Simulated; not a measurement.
# Polarisability and absorbance of two-dimensional WS2 (model structure)

A sheet has no bulk dielectric constant, so the results for WS2 (model structure) are given per area. The cell was made here by substitution or stacking, whether or not such a phase is known.

Program: an electronic-structure code. Level of theory: DFT, PBE, plane-wave PAW, default files, scalar-relativistic, independent-particle optical response without local fields. Results are calculated unless marked as measured.

**1. Set-up**

The cell holds 3 atoms: 1 W and 2 S. Its edges and angles: a = 3.232 Å, b = 3.232 Å, c = 30.184 Å, α = 90.0°, β = 90.0°, γ = 120.0°. All Mo replaced by W in a single layer of MoS2. Vacuum lies along c. The height across the vacuum is the one that the program set for its solve, not the one typed.

**2. Relaxation**

The structure was built or cut out here, so it is relaxed before any spectrum is computed.

This step: DFT, PBE, plane-wave PAW, default files, scalar-relativistic, relaxation.

Input file input.yaml:

```yaml
crystal:
  lattice:
    - [3.23168352, 0.0, 0.0]
    - [-1.61584176, 2.79872002, 0.0]
    - [0.0, 0.0, 19.130296]
  atoms:
    - { symbol: W, position: [0.0, 0.0, 0.5] }
    - { symbol: S, position: [0.66666667, 0.33333333, 0.41656653] }
    - { symbol: S, position: [0.66666667, 0.33333333, 0.58343347] }
  periodic: [true, true, false]
kpoints:
  mp_grid: { grid: [9, 9, 1] }
scf:
  occupations: { method: fermi_dirac, width: 0.05 }
hamiltonian:
  xc: pbe
  pseudopotentials: { kind: paw }
output:
  forces: true
  stress: true
relax:
  f_tol: 0.02
  max_steps: 50
  cell: {}
```

Started as:

```console
$ dft run input.yaml --threads 4 --pin off --max-ram 8192MiB --backend cpu --events-out ev --progress --plain --runs-dir out
```

Numbers of over 12 decimals in the logs are rounded to 6 here.

What it wrote:

```text
Warning: crystal.periodic: the lattice vector that does not repeat stood 0.000° off the slab's normal, 19.130 Å along it as the deck builds it. The run solves the slab on a vector along the normal, 30.184 Å long, with every atom where it was (on the deck's vector they left 15.94 Å outside them, and the widest stretch free of ions among them is 1.60 Å). A fractional position that the run reports is one of the run's ce [...]
crystal.periodic: the lattice vector that does not repeat stood 0.000° off the slab's normal, 19.130 Å along it as the deck builds it. The run solves the slab on a vector along the normal, 30.184 Å long, with every atom where it was (on the deck's vector they left 15.94 Å outside them, and the widest stretch free of ions among them is 1.60 Å). A fractional position that the run reports is one of the run's cell, which [...]
Engine: dft, aarch64-unknown-linux-gnu
Pseudopotentials: kind: paw
Pseudopotential: W, paw, valence charge 14, recommended cutoff 420 eV (normal), W.paw
Pseudopotential: S, paw, valence charge 6, recommended cutoff 420 eV (normal), S.paw
Functional definition: PBE
  parameter kappa = 0.804
  parameter beta = 0.066725
  exchange = pbe_x(kappa = kappa, mu = beta*pi^2/3)
  correlation = pbe_c(beta = beta)
Crystal: 3 atoms, lattice volume = 273.005 Å³
Basis set: ecut = 420 eV, 5453 PW (Γ), exchange–correlation on 48×48×432 points (8 copies of the dense FFT grid, shifted against one another)
Bands: 17, of which v1, the nominal top of the filled ones, is band 13 counted from 1 (12 counted from 0)
Symmetry: 12 space group operations
Space group: P-6m2 (ITA 187), of the structure as read, at distance tolerance 6.5e-5 Å
k-points: 12 of 81 (time reversal used)
Non-local potential: W, projectors of the file, l = 0: 3, l = 1: 2, l = 2: 2, l = 3: 1
Non-local potential: S, projectors of the file, l = 0: 2, l = 1: 2, l = 2: 2
PAW form: soft (Blöchl's): semilocal exchange-correlation on the pseudo side does not see the compensation charge
PAW one-centre angular grid: W, 590 points (default); XC on 64 Gauss nodes
PAW one-centre angular grid: S, 110 points (default); XC on 64 Gauss nodes
Initial density: superposition of atomic densities (neutral atoms: chi_scale 0, normalization atom), corrected by the library's trained network
Initial wavefunctions: pseudopotential atomic-orbital guess
Functional: x = pbe(κ = 0.804, μ = 0.219515), c = pbe(β = 0.066725)
SCF iter   1: F=—  HF=-12191.379942 eV  |F-HF|=—  |Δ(HF+E_count)|=         —  Δρ=2.37e-3  dr2=1.34e-2  ethr=1.77e-3  ⟨swp⟩=14.2  Hψ=1966  notcnv=0
preconditioner: auto → none  [insulator: Δε(μ)=1.728 eV  Ē_g=8.376 eV  σ=0.050 eV  W_gap=1.00  n_scr=16 (ndim 8)  ℏωp=9.5 eV  f_vac=0.765  D(μ)=0.00/eV (n_scr^D=0)  ε∞_Penn≈2.3]
SCF iter   2: F=—  HF=-12191.391136 eV  |F-HF|=—  |Δ(HF+E_count)|=   1.12e-2  Δρ=2.19e-3  dr2=3.87e-2  ethr=5.17e-5  ⟨swp⟩=3.4  Hψ=635  notcnv=0
SCF iter   3: F=—  HF=-12191.386740 eV  |F-HF|=—  |Δ(HF+E_count)|=   4.40e-3  Δρ=9.96e-4  dr2=2.63e-3  ethr=5.17e-5  ⟨swp⟩=2.7  Hψ=391  notcnv=0
SCF iter   4: F=—  HF=-12191.388376 eV  |F-HF|=—  |Δ(HF+E_count)|=   1.64e-3  Δρ=2.21e-4  dr2=6.37e-5  ethr=1.01e-5  ⟨swp⟩=3.2  Hψ=397  notcnv=0
SCF iter   5: F=—  HF=-12191.388523 eV  |F-HF|=—  |Δ(HF+E_count)|=   1.47e-4  Δρ=5.01e-5  dr2=4.52e-6  ethr=2.45e-7  ⟨swp⟩=3.6  Hψ=488  notcnv=0
SCF iter   6: F=—  HF=-12191.388528 eV  |F-HF|=—  |Δ(HF+E_count)|=   5.30e-6  Δρ=1.19e-5  dr2=1.93e-7  ethr=1.74e-8  ⟨swp⟩=2.8  Hψ=386  notcnv=0
SCF iter   7: F=-12191.388529 eV  HF=-12191.388529 eV  |F-HF|=4.15e-8  |Δ(HF+E_count)|=   1.64e-7  Δρ=2.14e-6  dr2=7.99e-9  ethr=3.85e-10  ⟨swp⟩=8.5  Hψ=1147  notcnv=0
SCF 1 converged in 7 iterations: F = -12191.388529 eV  dr2 = 7.99e-9
  greatest PAW one-centre occupation: 1.000 electrons in one spin orbital (limit 2), on the W atom at site 0 (counted from 0), in its partial waves of l = 0
relax step   1: F+E_penalty+E_count = -12191.38852870 eV  Δ(F+E_penalty+E_count) = +0.000e0 eV  max|allowed force component| = 7.353e-1 eV/Å  Δτ_max = 0.0000 Å  P = -3.721 N/m  Ω = 273.005 Å³  fix = [c, alpha, beta]  reactions: c -0.000 N/m  (7 SCF iters, dr2 threshold 1.00e-7 eV, accepted)
Crystal: 3 atoms, lattice volume = 265.455 Å³
Basis set: ecut = 420 eV, 5249 PW (Γ), exchange–correlation on 48×48×432 points (8 copies of the dense FFT grid, shifted against one another)
Initial density: handed on by an earlier stage of this run
Initial wavefunctions: those handed on with the density
iter 1 solved again at ethr=1.34e-4 eV; its pass at ethr=3.10e-3 eV (dr2=3.48e-2 eV) is discarded
SCF iter   1: F=—  HF=-12191.435824 eV  |F-HF|=—  |Δ(HF+E_count)|=         —  Δρ=2.40e-3  dr2=4.13e-2  ethr=1.34e-4  ⟨swp⟩=2.5  Hψ=1999  notcnv=0
eigensolver tolerance schedule calibrated: the retry pair's looser diagonalisation under-reported the residual by θ = 0.16 (0.12/decade); ethr = c·dr2/N_el runs at the constant in force after the calibration composes with the one it found (an armed cap, an earlier calibration), c = 7.5e-2
preconditioner: auto → none  [insulator: Δε(μ)=1.643 eV  Ē_g=8.736 eV  σ=0.050 eV  W_gap=1.00  n_scr=16 (ndim 8)  ℏωp=9.7 eV  f_vac=0.769  D(μ)=0.00/eV (n_scr^D=0)  ε∞_Penn≈2.2]
SCF iter   2: F=—  HF=-12191.448514 eV  |F-HF|=—  |Δ(HF+E_count)|=   1.27e-2  Δρ=3.44e-3  dr2=1.22e-1  ethr=1.19e-4  ⟨swp⟩=4.0  Hψ=511  notcnv=0  recentre
SCF iter   3: F=—  HF=-12191.428758 eV  |F-HF|=—  |Δ(HF+E_count)|=   1.98e-2  Δρ=9.24e-4  dr2=2.86e-3  ethr=1.19e-4  ⟨swp⟩=4.0  Hψ=523  notcnv=0
SCF iter   4: F=—  HF=-12191.428471 eV  |F-HF|=—  |Δ(HF+E_count)|=   2.87e-4  Δρ=2.79e-4  dr2=2.50e-4  ethr=8.25e-6  ⟨swp⟩=3.1  Hψ=471  notcnv=0
SCF iter   5: F=—  HF=-12191.428346 eV  |F-HF|=—  |Δ(HF+E_count)|=   1.25e-4  Δρ=1.09e-4  dr2=1.59e-5  ethr=7.23e-7  ⟨swp⟩=3.2  Hψ=432  notcnv=0
SCF iter   6: F=—  HF=-12191.428346 eV  |F-HF|=—  |Δ(HF+E_count)|=   3.30e-7  Δρ=4.32e-5  dr2=2.87e-6  ethr=4.60e-8  ⟨swp⟩=3.3  Hψ=444  notcnv=0
SCF iter   7: F=-12191.428346 eV  HF=-12191.428346 eV  |F-HF|=9.43e-8  |Δ(HF+E_count)|=   3.73e-7  Δρ=5.08e-6  dr2=1.05e-7  ethr=8.67e-10  ⟨swp⟩=6.5  Hψ=1293  notcnv=0
SCF 2 converged in 7 iterations: F = -12191.428346 eV  dr2 = 1.05e-7
relax step   2: F+E_penalty+E_count = -12191.42834565 eV  Δ(F+E_penalty+E_count) = -3.982e-2 eV  max|allowed force component| = 4.198e-1 eV/Å  Δτ_max = 0.0456 Å  P = +0.903 N/m  Ω = 265.455 Å³  energy of the carried Pulay correction = +2.388e-4 eV  fix = [c, alpha, beta]  reactions: c +0.000 N/m  (7 SCF iters, dr2 threshold 3.00e-7 eV, accepted)
Crystal: 3 atoms, lattice volume = 264.429 Å³
Basis set: ecut = 420 eV, 5213 PW (Γ), exchange–correlation on 48×48×432 points (8 copies of the dense FFT grid, shifted against one another)
iter 1 solved again at ethr=1.22e-5 eV; its pass at ethr=3.10e-3 eV (dr2=3.16e-3 eV) is discarded
SCF iter   1: F=—  HF=-12191.437066 eV  |F-HF|=—  |Δ(HF+E_count)|=         —  Δρ=1.02e-3  dr2=3.14e-3  ethr=1.22e-5  ⟨swp⟩=4.2  Hψ=1952  notcnv=0
preconditioner: auto → none  [insulator: Δε(μ)=1.861 eV  Ē_g=8.691 eV  σ=0.050 eV  W_gap=1.00  n_scr=16 (ndim 8)  ℏωp=9.7 eV  f_vac=0.766  D(μ)=0.00/eV (n_scr^D=0)  ε∞_Penn≈2.2]
SCF iter   2: F=—  HF=-12191.437228 eV  |F-HF|=—  |Δ(HF+E_count)|=   1.62e-4  Δρ=7.86e-4  dr2=5.50e-3  ethr=1.21e-5  ⟨swp⟩=3.5  Hψ=459  notcnv=0
SCF iter   3: F=—  HF=-12191.436457 eV  |F-HF|=—  |Δ(HF+E_count)|=   7.71e-4  Δρ=4.36e-4  dr2=7.52e-4  ethr=1.21e-5  ⟨swp⟩=3.1  Hψ=378  notcnv=0
SCF iter   4: F=—  HF=-12191.436344 eV  |F-HF|=—  |Δ(HF+E_count)|=   1.13e-4  Δρ=1.54e-4  dr2=5.71e-5  ethr=2.89e-6  ⟨swp⟩=2.8  Hψ=333  notcnv=0
SCF iter   5: F=—  HF=-12191.436358 eV  |F-HF|=—  |Δ(HF+E_count)|=   1.33e-5  Δρ=3.96e-5  dr2=2.01e-6  ethr=2.20e-7  ⟨swp⟩=2.6  Hψ=347  notcnv=0
SCF iter   6: F=-12191.436358 eV  HF=-12191.436358 eV  |F-HF|=1.54e-7  |Δ(HF+E_count)|=   8.08e-7  Δρ=9.63e-6  dr2=2.25e-7  ethr=1.15e-9  ⟨swp⟩=6.4  Hψ=1339  notcnv=0
SCF 3 converged in 6 iterations: F = -12191.436358 eV  dr2 = 2.25e-7
relax step   3: F+E_penalty+E_count = -12191.43635818 eV  Δ(F+E_penalty+E_count) = -8.013e-3 eV  max|allowed force component| = 7.449e-2 eV/Å  Δτ_max = 0.0269 Å  P = +0.229 N/m  Ω = 264.429 Å³  energy of the carried Pulay correction = +2.718e-4 eV  fix = [c, alpha, beta]  reactions: c +0.000 N/m  (6 SCF iters, dr2 threshold 3.00e-7 eV, accepted)
[...]
relax step   4: F+E_penalty+E_count = -12191.43703991 eV  Δ(F+E_penalty+E_count) = -6.817e-4 eV  max|allowed force component| = 3.762e-3 eV/Å  Δτ_max = 0.0064 Å  P = -0.063 N/m  Ω = 265.734 Å³  energy of the carried Pulay correction = +2.299e-4 eV  fix = [c, alpha, beta]  reactions: c -0.000 N/m  (5 SCF iters, dr2 threshold 3.00e-7 eV, accepted)
[...]
relax step   5: F+E_penalty+E_count = -12191.43705528 eV  Δ(F+E_penalty+E_count) = -1.537e-5 eV  max|allowed force component| = 1.061e-4 eV/Å  Δτ_max = 0.0002 Å  P = +0.000 N/m  Ω = 265.569 Å³  energy of the carried Pulay correction = +2.352e-4 eV  fix = [c, alpha, beta]  reactions: c +0.000 N/m  (4 SCF iters, dr2 threshold 5.62e-9 eV, accepted)
Initial wavefunctions: pseudopotential atomic-orbital guess (no wavefunctions were taken with the density)
iter 1 solved again at ethr=1.16e-7 eV; its pass at ethr=3.10e-3 eV (dr2=3.00e-5 eV) is discarded
SCF iter   1: F=—  HF=-12191.436819 eV  |F-HF|=—  |Δ(HF+E_count)|=         —  Δρ=2.08e-5  dr2=1.72e-7  ethr=1.16e-7  ⟨swp⟩=6.8  Hψ=3193  notcnv=0
preconditioner: auto → none  [insulator: Δε(μ)=1.810 eV  Ē_g=8.678 eV  σ=0.050 eV  W_gap=1.00  n_scr=16 (ndim 8)  ℏωp=9.7 eV  f_vac=0.767  D(μ)=0.00/eV (n_scr^D=0)  ε∞_Penn≈2.2]
SCF iter   2: F=—  HF=-12191.436815 eV  |F-HF|=—  |Δ(HF+E_count)|=   4.36e-6  Δρ=1.02e-5  dr2=3.75e-8  ethr=6.62e-10  ⟨swp⟩=3.5  Hψ=498  notcnv=0
SCF iter   3: F=—  HF=-12191.436815 eV  |F-HF|=—  |Δ(HF+E_count)|=   2.71e-8  Δρ=2.42e-6  dr2=3.61e-8  ethr=1.44e-10  ⟨swp⟩=3.5  Hψ=436  notcnv=0
SCF iter   4: F=—  HF=-12191.436815 eV  |F-HF|=—  |Δ(HF+E_count)|=   5.09e-9  Δρ=9.38e-7  dr2=5.39e-9  ethr=1.39e-10  ⟨swp⟩=3.1  Hψ=346  notcnv=0
SCF iter   5: F=—  HF=-12191.436815 eV  |F-HF|=—  |Δ(HF+E_count)|=  5.62e-10  Δρ=4.56e-7  dr2=1.95e-10  ethr=2.07e-11  ⟨swp⟩=3.4  Hψ=395  notcnv=0
SCF iter   6: F=-12191.436815 eV  HF=-12191.436815 eV  |F-HF|=1.09e-11  |Δ(HF+E_count)|=  1.04e-10  Δρ=7.93e-8  dr2=7.39e-12  ethr=1.00e-12  ⟨swp⟩=9.2  Hψ=1670  notcnv=0
SCF 6 converged in 6 iterations: F = -12191.436815 eV  dr2 = 7.39e-12
relax step   6: F+E_penalty+E_count = -12191.43681485 eV  Δ(F+E_penalty+E_count) = +2.404e-4 eV  max|allowed force component| = 2.111e-4 eV/Å  Δτ_max = 0.0000 Å  P = +0.001 N/m  Ω = 265.569 Å³  fix = [c, alpha, beta]  reactions: c +0.000 N/m  stress off target by 6.67e-4 N/m on what of the cell is left free  SCF on the basis re-selected at this cell (its energy is not comparable with the rows above)  (6 SCF iters)
basis re-selected at this cell: Δ(F+E_penalty+E_count) = +2.404e-4 eV, ΔP = +0.000 N/m vs the last step (what re-selecting the basis moved, of the pressure what is left beyond the Pulay correction that the steps carried, after the strain that the cell walked since its last selection, with what the two solves' SCF thresholds leave and, on support functions, any second-order correction that the steps lacked; it is no m [...]
SCF converged after 6 iterations
Free energy (F): -12191.436815 eV
Harris-Foulkes:  -12191.436815 eV  (|F-HF|=1.09e-11)
Internal energy: -12191.436815 eV  (E = F + TS)
E sigma→0 (E₀):  -12191.436815 eV
Fermi energy:    -4.807111 eV
--- Per-component energies (eV) ---
  E_band       = -622.374781
  E_kinetic    = 664.996078
  E_local      = -44066.094073  (includes V_loc(G=0)·N_el)
  E_nonlocal   = 57.243386
  E_hartree    = 21635.402847
  E_xc         = -461.628283
  E_vxc        = -414.304735  (∫ρ·V_xc dr)
  E_paw        = -9763.057035  (= ΣΔE_a)
  E_vpaw       = -135.020955  (= ΣTr[D̂ρ^β])
  E_aug_tail   = -0.000060  (compensation charges beyond the density's cutoff)
  E_ewald      = 19741.700325
  E_smearing   = -0.000000  (= −TS)
  E_closure    = -0.000000  (closes the sum)
  Σ components = -12191.436815   (vs F -12191.436815, Δ=0.00e0)
--- Forces (eV/Å), atoms counted from 1 ---
  atom   1  W      0.00000000    -0.00000000    -0.00000000
  atom   2  S      0.00000000     0.00000000    -0.00021115
  atom   3  S      0.00000000     0.00000000     0.00021115
  max |Σ_I F_I| component: 1.39e-17 eV/Å
--- 2D stress c σ (N/m, compression-positive) ---
        0.000667       0.000000       0.000000
        0.000000       0.000667       0.000000
        0.000000       0.000000       0.000000
  P = ½ c Tr σ = 0.0007 N/m
--- Relaxed structure (5 steps of the walk, 5 accepted, 1 SCFs on fresh bases) ---
  F+E_penalty+E_count = -12191.43681485 eV   max|allowed force component| = 2.111e-4 eV/Å   (the final SCF, on the basis selected at the relaxed cell)
  cell:  # Å, volume = 265.5690 Å³
    - [3.187366, 0.0, 0.0]
    - [-1.593683, 2.760339, 0.0]
    - [0.0, 0.0, 30.184428]
  atoms:
    - { symbol: W, position: [-2.0559685794388204e-17, 3.7007434429898756e-17, 0.316890] }
    - { symbol: S, position: [0.666667, 0.333333, 0.264837] }
    - { symbol: S, position: [0.666667, 0.333333, 0.368943] }
```

Elapsed: 8.1 s, on 4 threads of Arm Neoverse V2, shared host; peak memory 0.49 GiB; 28 s of CPU time.

With the open boundary the program solves in a cell lengthened to 30.2 Å along the normal; volumes below are of that cell.

Relaxation path:

```
step  energy less that of the first step (eV)  largest force component (eV/Å)  volume (Å³)
   1                                   0.0000                          0.7353       273.01
   2                                  -0.0398                          0.4198       265.46
   3                                  -0.0478                          0.0745       264.43
   4                                  -0.0485                          0.0038       265.73
   5                                  -0.0485                          0.0001       265.57
  6*                                  -0.0483                          0.0002       265.57
```

Relaxation steps marked * repeat the geometry before them on a plane-wave basis chosen anew for their cell, so energy and pressure can jump there.

The run keeps the 12 symmetry operations that it works with, so distortions that break them were not tested.

```
cell as run  before  after  change
      a (Å)   3.232  3.187  -1.4 %
      b (Å)   3.232  3.187  -1.4 %
```

The atoms that moved most (Å, along periodic axes as changes of fractional coordinates times the final cell, across vacuum about the mean position):

```
atom     dx     dy      dz  length
  S2  0.000  0.000   0.025   0.025
  S3  0.000  0.000  -0.025   0.025
```

Final coordinates:

```cif
data_structure
_symmetry_space_group_name_H-M 'P 1'
_symmetry_Int_Tables_number 1
_cell_length_a 3.1874
_cell_length_b 3.1874
_cell_length_c 30.1844
_cell_angle_alpha 90.000
_cell_angle_beta 90.000
_cell_angle_gamma 120.000
_cell_volume 265.57
loop_
_atom_site_label
_atom_site_type_symbol
_atom_site_fract_x
_atom_site_fract_y
_atom_site_fract_z
_atom_site_occupancy
W1 W 0.00000 0.00000 0.31689 1
S2 S 0.66667 0.33333 0.26484 1
S3 S 0.66667 0.33333 0.36894 1
```

The relaxation ends with a largest force component of 2.1e-4 eV/Å.

(Part 1 of 3 ends here.)

[Logs are printed without paths, hosts, clocks, repeated set-up lines and the standing remarks that a program may print on its own settings, such as how far it seeks lower states.]

[Hosts, paths, dates, database ids (printed as entryN), source tags and the programs' standing remarks are cut or masked in the printed files.]
